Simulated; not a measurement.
# Quasi-harmonic thermodynamics of TiO2 (Anatase, I4_1/amd)

Wanted: α(T), C_P(T) and B(T) of TiO2 (Anatase) in the quasi-harmonic approximation.

Calculated with an electronic-structure code; DFT LDA, scalar-relativistic, plane waves, PAW; PAW set soft_1.

Most raw output is cut from this account.

## (1) Set-up

Symmetry: I4_1/amd, No. 141, tetragonal system. Conventional cell: a = 3.784 Å, b = 3.784 Å, c = 9.515 Å, α = 90.00°, β = 90.00°, γ = 90.00°. Nearest to Ti lie 6 O at 1.93 to 1.98 Å. O has 3 Ti at 1.93 to 1.98 Å nearest. Farther neighbours and most contacts between anions are not listed.

## (2) Probe on a coarse mesh

Before spending time, one coarse run tells the gap and the pressure of the starting cell.

Input file input.yaml:

```yaml
crystal:
  lattice:
    - [-1.8921, 1.8921, 4.7573]
    - [1.8921, -1.8921, 4.7573]
    - [1.8921, 1.8921, -4.7573]
  atoms:
    - { symbol: Ti, position: [0.0, 0.0, 0.0] }
    - { symbol: Ti, position: [0.75, 0.25, 0.5] }
    - { symbol: O, position: [0.2081, 0.2081, 0.0] }
    - { symbol: O, position: [0.9581, 0.4581, 0.5] }
    - { symbol: O, position: [0.5419, 0.0419, 0.5] }
    - { symbol: O, position: [0.7919, 0.7919, 0.0] }
kpoints:
  mp_grid: { grid: [6, 6, 6] }
hamiltonian:
  xc: lda
  pseudopotentials: { kind: paw, paw: { folder: soft_1 }, xc_functional: pbe }
scf:
  occupations: { method: gaussian, width: 0.1 }
  lower_state_search: "off"
output:
  forces: true
  stress: true
  eigenvalues: true
```

The run is started by

```sh
$ dft run input.yaml --threads 18 --pin off --max-ram 92160MiB --backend cuda --events-out ev --progress --plain --runs-dir out
```

Run time: 1.4 s. Hardware: 1 × NVIDIA GB200 with 18 threads of Arm Neoverse V2, shared host; peak memory 1.1 GiB; 2.2 s of CPU time.

Numbers from this step:

```yaml
pressure: -6.625 GPa
gap_on_the_k_mesh: 2.064 eV
volume_per_atom: 11.35 Å³/atom
```

Force by atom:

```csv
atom,x (eV/Å),y (eV/Å),z (eV/Å),size
Ti1,0.000,0.000,0.000,0.000
Ti2,0.000,0.000,0.000,0.000
O3,0.000,0.000,-0.122,0.122
O4,0.000,0.000,-0.122,0.122
O5,0.000,0.000,0.122,0.122
O6,0.000,0.000,0.122,0.122
```

The start is under -6.6 GPa at this level and looks like an insulator or semiconductor on this mesh.

## (3) Finding the static equilibrium

Phonons are second derivatives about a minimum, so cell and atoms are relaxed first, inside the symmetry of the start.

input.yaml, as its differences from that of step 2:

```diff
@@ -13,3 +13,3 @@
 kpoints:
-  mp_grid: { grid: [6, 6, 6] }
+  mp_grid: { grid: [10, 10, 10] }
 hamiltonian:
@@ -18,3 +18,3 @@
 scf:
-  occupations: { method: gaussian, width: 0.1 }
+  occupations: { method: gaussian, width: 0.02 }
   lower_state_search: "off"
@@ -24 +24,6 @@
   eigenvalues: true
+relax:
+  adjacent_minimum: "off"
+  f_tol: 0.005
+  max_steps: 80
+  cell: { stress_tol: 0.05 }
```

It took 6.1 s on 1 × NVIDIA GB200 with 18 threads; peak memory 1.1 GiB; 23 s of CPU time.

Step by step:

```csv
step,energy less that of the first step (eV),largest force component (eV/Å),pressure (GPa),volume (Å³)
1,0.0000,0.1215,-6.63,68.13
2,-0.0431,0.0201,-2.01,66.72
3,-0.0491,0.0089,0.11,66.13
4,-0.0491,0.0049,0.02,66.15
5,-0.0491,0.0074,-0.01,66.18
6,-0.0490,0.0002,0.00,66.19
7,-0.0432,0.0007,-0.17,66.19
8,-0.0434,0.0000,0.00,66.15
9*,-0.0432,0.0000,0.00,66.15
```

Relaxation steps marked * repeat the geometry before them on a plane-wave basis chosen anew for their cell, so energy and pressure can jump there. The log counts 2 steps on a newly chosen plane-wave basis, not all of them marked here; energy and pressure can jump at such steps.

The run keeps the 16 symmetry operations that it works with, so distortions that break them were not tested.

```csv
"conventional cell, symmetrised",before,after,change
a (Å),3.784,3.740,-1.2 %
b (Å),3.784,3.740,-1.2 %
c (Å),9.515,9.459,-0.6 %
volume (Å³/atom),11.35,11.02,-2.9 %
```

The relaxed structure:

```cif
data_structure
_symmetry_space_group_name_H-M 'P 1'
_symmetry_Int_Tables_number 1
_cell_length_a 5.4184
_cell_length_b 5.4184
_cell_length_c 5.4184
_cell_angle_alpha 139.623
_cell_angle_beta 139.623
_cell_angle_gamma 58.426
_cell_volume 66.15
loop_
_atom_site_label
_atom_site_type_symbol
_atom_site_fract_x
_atom_site_fract_y
_atom_site_fract_z
_atom_site_occupancy
Ti1 Ti 0.00000 0.00000 0.00000 1
Ti2 Ti 0.75000 0.25000 0.50000 1
O3 O 0.20794 0.20794 0.00000 1
O4 O 0.95794 0.45794 0.50000 1
O5 O 0.54206 0.04206 0.50000 1
O6 O 0.79206 0.79206 0.00000 1
```

Numbers from this step:

```yaml
pressure: -0.004680 GPa
gap_on_the_k_mesh: 2.106 eV
volume_per_atom: 11.02 Å³/atom
```

The relaxation ends with a largest force component of 1.6e-5 eV/Å and a pressure of 0.00 GPa.

## (4) Tight relaxation

The relaxation is repeated with tighter thresholds on force and stress, since phonons are sensitive to what is left; a change of mesh or smearing in the input moves the cell too.

Input file input.yaml:

```yaml
crystal:
  lattice:
    - [-1.8699272698, 1.8699272698, 4.7292532693]
    - [1.8699272698, -1.8699272698, 4.7292532693]
    - [1.8699272698, 1.8699272698, -4.7292532693]
  atoms:
    - { symbol: Ti, position: [0.0, 0.0, 0.0] }
    - { symbol: Ti, position: [0.75, 0.25, 0.5] }
    - { symbol: O, position: [0.2079444596, 0.2079444596, 0.0] }
    - { symbol: O, position: [0.9579444596, 0.4579444596, 0.5] }
    - { symbol: O, position: [0.5420555404, 0.0420555404, 0.5] }
    - { symbol: O, position: [0.7920555404, 0.7920555404, 0.0] }
kpoints:
  mp_grid: { grid: [12, 12, 12] }
hamiltonian:
  xc: lda
  pseudopotentials: { kind: paw, paw: { folder: soft_1 }, xc_functional: pbe }
scf:
  occupations: { method: fixed }
  lower_state_search: "off"
output:
  forces: true
  stress: true
  eigenvalues: true
relax:
  adjacent_minimum: "off"
  f_tol: 0.001
  max_steps: 60
  cell: { stress_tol: 0.01 }
```

The job ended after 2.5 s (1 × NVIDIA GB200 with 18 threads; peak memory 1.1 GiB).

Little changed from the start: no atom moved by 0.005 Å and no cell edge by 0.1 %.

This step gave:

| Item | Value |
| --- | --- |
| pressure | -0.004519 GPa |
| gap on the k-mesh | 2.094 eV |

The residual pressure is -0.0045 GPa, small enough for phonons.

## (5) The quasi-harmonic study

The study relaxes the crystal at several strains, solves the phonons on some of them and minimises the free energy at each temperature (static energy, vibrations, the electrons in a metal, and PV under a set pressure); the q-mesh sets how far the force constants reach.

input.yaml, as its differences from that of step 4:

```diff
@@ -21,9 +21,7 @@
 output:
-  forces: true
-  stress: true
   eigenvalues: true
-relax:
-  adjacent_minimum: "off"
-  f_tol: 0.001
-  max_steps: 60
-  cell: { stress_tol: 0.01 }
+phonons:
+  method: dfpt
+  qmesh: [4, 4, 4]
+  temperatures: { t_max: 1200.0, t_step: 50 }
+  thermal_expansion: {}
```

Wall time 5.1 min (1 × NVIDIA GB200 with 18 threads); peak memory 5 GiB; 16 min of CPU time.

This step gave:

* pressure: 0.02469 GPa
* gap on the k-mesh: 2.093 eV
* volume expansion coefficient at 298 K: 14.46 1e-6/K
* C_P at 298 K: 18.55 J/mol-atom/K
* entropy at 298 K: 17.03 J/mol-atom/K
* isothermal bulk modulus at 298 K: 180.1 GPa
* Grüneisen parameter at 298 K: 0.9442
* volume at 298 K: 11.12 Å³/atom
* principal linear expansion coefficients at 298 K: 4.694, 4.885, 4.885 1e-6/K

Strained cells of the study; zero-point energy where phonons were solved; the pressures are stresses at a fixed cutoff and can carry an offset from the finite basis. Expansion cells, by row:

```csv
cell,|a| (Å),|b| (Å),|c| (Å),V (Å³/atom),E - E_lowest (meV/atom),"pressure, compression positive (GPa)",gap (eV),zero-point energy (meV/atom)
1,5.418,5.418,5.418,11.02,0,-0.03,2.093,-
2,5.462,5.462,5.462,11.29,4.136,-4.939,2.073,-
3,5.375,5.375,5.375,10.76,4.385,5.432,2.112,-
4,5.453,5.453,5.453,11.02,0.522,0.584,2.153,-
5,5.385,5.385,5.385,11.02,0.527,-0.658,2.035,-
6,5.418,5.418,5.418,11.03,0.001,-0.106,2.091,72.68
7,5.445,5.445,5.445,11.19,1.7,-3.235,2.079,71.2
8,5.435,5.435,5.435,11.03,0.116,0.203,2.121,72.83
9,5.46,5.46,5.46,11.23,2.276,-3.701,2.091,70.98
10,5.502,5.502,5.502,11.43,8.898,-7.043,2.09,69.22
11,5.449,5.449,5.449,11.26,3.517,-4.555,2.062,70.53
12,5.513,5.513,5.513,11.4,7.224,-6.255,2.119,69.69
13,5.364,5.364,5.364,10.7,6.731,6.813,2.116,-
14,5.391,5.391,5.391,10.86,1.635,3.24,2.104,-
15,5.544,5.544,5.544,11.64,19.74,-10.15,2.087,-
16,5.482,5.482,5.482,11.16,1.232,-1.931,2.153,-
17,5.438,5.438,5.438,11.3,5.243,-5.388,2.035,-
18,5.458,5.458,5.458,11.41,9.861,-7.314,2.028,68.98
```

Quasi-harmonic; a, b, c are the run's own cell vectors. Expansion, by row:

```csv
T (K),a (Å),b (Å),c (Å),alpha (deg),beta (deg),gamma (deg),cell volume (Å³/cell),alpha_a (1e-6/K),alpha_b (1e-6/K),alpha_c (1e-6/K),alpha_V (1e-6/K),C_P (J/mol-atom/K),C_V (J/mol-atom/K),S (J/mol-atom/K),B_T (GPa),B_S (GPa),Grueneisen,extrapolation,fit error (1e-6/K)
0,5.43,5.43,5.43,139.6,139.6,58.44,66.59,0,0,0,0,0,0,0,186.6,186.6,-,0,0
50,5.43,5.43,5.43,139.6,139.6,58.44,66.59,-0.12,-0.12,-0.12,-0.04,1.85,1.85,0.649,186.5,186.5,-0.027,0,0.31
100,5.43,5.43,5.43,139.6,139.6,58.44,66.59,0.77,0.77,0.77,2.23,6.532,6.532,3.349,185.9,185.9,0.425,0,0.55
150,5.43,5.43,5.43,139.6,139.6,58.44,66.61,2.24,2.24,2.24,5.99,10.85,10.85,6.842,184.7,184.9,0.682,0,0.65
200,5.431,5.431,5.431,139.6,139.6,58.44,66.63,3.47,3.47,3.47,9.47,14.24,14.22,10.45,183.3,183.6,0.817,0,0.73
250,5.432,5.432,5.432,139.6,139.6,58.44,66.67,4.27,4.27,4.27,12.29,16.76,16.71,13.91,181.7,182.2,0.895,0,0.81
298.1,5.433,5.433,5.433,139.6,139.6,58.44,66.71,4.74,4.74,4.74,14.46,18.55,18.47,17.03,180.1,180.8,0.944,0,0.89
300,5.433,5.433,5.433,139.6,139.6,58.44,66.72,4.75,4.75,4.75,14.54,18.6,18.53,17.14,180,180.7,0.946,0,0.89
350,5.435,5.435,5.435,139.6,139.6,58.44,66.77,5.01,5.01,5.01,16.37,19.97,19.86,20.12,178.1,179.1,0.984,0,0.99
400,5.436,5.436,5.436,139.6,139.6,58.45,66.82,5.13,5.13,5.13,17.91,20.99,20.84,22.85,176.2,177.4,1.015,0,1.1
450,5.437,5.437,5.437,139.6,139.6,58.45,66.89,5.14,5.14,5.14,19.27,21.78,21.59,25.37,174.1,175.7,1.043,0,1.23
500,5.439,5.439,5.439,139.6,139.6,58.46,66.95,5.08,5.08,5.08,20.51,22.41,22.16,27.7,171.9,173.8,1.069,0,1.37
550,5.44,5.44,5.44,139.6,139.6,58.47,67.02,4.96,4.96,4.96,21.7,22.91,22.61,29.86,169.6,171.8,1.095,0,1.54
600,5.441,5.441,5.441,139.6,139.6,58.49,67.1,4.79,4.79,4.79,22.86,23.33,22.97,31.87,167.2,169.8,1.121,0,1.73
650,5.443,5.443,5.443,139.6,139.6,58.5,67.18,4.59,4.59,4.59,24.04,23.68,23.27,33.76,164.7,167.6,1.147,0,1.94
700,5.444,5.444,5.444,139.6,139.6,58.52,67.26,4.35,4.35,4.35,25.26,24,23.51,35.52,162,165.4,1.175,0,2.19
750,5.445,5.445,5.445,139.5,139.5,58.55,67.35,4.07,4.07,4.07,26.55,24.28,23.71,37.19,159.2,163,1.205,0,2.49
800,5.446,5.446,5.446,139.5,139.5,58.58,67.44,3.76,3.76,3.76,27.92,24.55,23.89,38.76,156.3,160.6,1.236,0,2.83
850,5.447,5.447,5.447,139.5,139.5,58.61,67.54,3.42,3.42,3.42,29.41,24.81,24.04,40.26,153.2,158,1.27,0,3.22
900,5.448,5.448,5.448,139.5,139.5,58.65,67.64,3.05,3.05,3.05,31.04,25.07,24.18,41.68,149.9,155.3,1.306,0,3.66
950,5.449,5.449,5.449,139.4,139.4,58.7,67.75,2.63,2.63,2.63,32.85,25.33,24.31,43.05,146.4,152.6,1.345,0,4.13
1000,5.449,5.449,5.449,139.4,139.4,58.75,67.86,2.18,2.18,2.18,34.88,25.61,24.43,44.35,142.7,149.7,1.388,0,4.99
1050,5.45,5.45,5.45,139.4,139.4,58.81,67.98,1.68,1.68,1.68,37.17,25.92,24.55,45.61,138.8,146.6,1.435,0,7.72
1100,5.45,5.45,5.45,139.3,139.3,58.87,68.11,1.14,1.14,1.14,39.79,26.26,24.66,46.82,134.7,143.4,1.486,0,12.06
1150,5.451,5.451,5.451,139.3,139.3,58.95,68.25,0.55,0.55,0.55,42.81,26.66,24.78,48,130.2,140.1,1.542,0,19
1200,5.451,5.451,5.451,139.2,139.2,59.03,68.41,-0.1,-0.1,-0.1,46.35,27.12,24.9,49.14,125.5,136.7,1.604,0.08,30.27
```

Expansion coefficient against temperature; values in 1e-6/K:

```csv
temperature (K),volume,principal 1,principal 2,principal 3
0,0,0,0,0
100,2.23,0.73,0.73,0.78
200,9.47,2.92,2.92,3.64
250,12.3,3.96,3.96,4.37
300,14.5,4.7,4.92,4.92
400,17.9,4.66,6.62,6.62
500,20.5,4.1,8.21,8.21
550,21.7,3.69,9,9
650,24.0,2.68,10.7,10.7
750,26.6,1.4,12.6,12.6
850,29.4,-0.16,14.8,14.8
950,32.9,-2.05,17.4,17.4
1000,34.9,-3.16,19.0,19.0
1100,39.8,-5.74,22.8,22.8
1200,46.4,-9,27.7,27.7
```

At 298 K the volume expansion is 14.5 × 10⁻⁶/K and B_T is 180 GPa. The program raised the cutoff to 487.2 eV by itself: with no cutoff typed, the study takes about 1.16 times the default for its relaxations and scales it with the volume for the phonons.

## (6) What came out

```
settings of these figures                        : LDA, 487.2 eV, k 12×12×12, q 4×4×4
volume expansion coefficient at 298 K            : 14.46 1e-6/K
C_P at 298 K                                     : 18.55 J/mol-atom/K
entropy at 298 K                                 : 17.03 J/mol-atom/K
isothermal bulk modulus at 298 K                 : 180.1 GPa
Grüneisen parameter at 298 K                     : 0.9442
volume at 298 K                                  : 11.12 Å³/atom
principal linear expansion coefficients at 298 K : 4.694, 4.885, 4.885 1e-6/K
```

Near room temperature TiO2 (Anatase) expands by 14.5 × 10⁻⁶/K in volume by LDA, with C_P = 18.5 J/(mol K) per mole of atoms and B_T = 180 GPa. At some temperatures (first at 50 K) the program's own estimate of the fit error is large against the linear coefficients, so those rows are unreliable. Between 298.15 and 1200 K the bulk modulus falls by 30 % and the Grüneisen parameter grows; in this range the quasi-harmonic approximation, which lacks anharmonicity at fixed volume, tends to overshoot. C_P at room temperature is 74 % of the classical 3R an atom, so the stiffest modes are still partly frozen out. The interpolation has no quadrupole term, so branches near the zone centre are less sure, since this crystal has sites that are not centres of inversion. The PAW files were made for PBE and are used here under another functional, for which the program regenerates the frozen cores.

[Logs are printed without paths, hosts, clocks, repeated set-up lines and the standing remarks that a program may print on its own settings, such as how far it seeks lower states.]

[Hosts, paths, dates, database ids (printed as entryN), source tags and the programs' standing remarks are cut or masked in the printed files.]

[A step with changed settings may run another functional than the one named; its input shows which.]

[Pressures of single members of a volume series are the stress at the run's cutoff; with an incomplete basis they can lie off −dE/dV of the same runs, and they are not shown converged.]
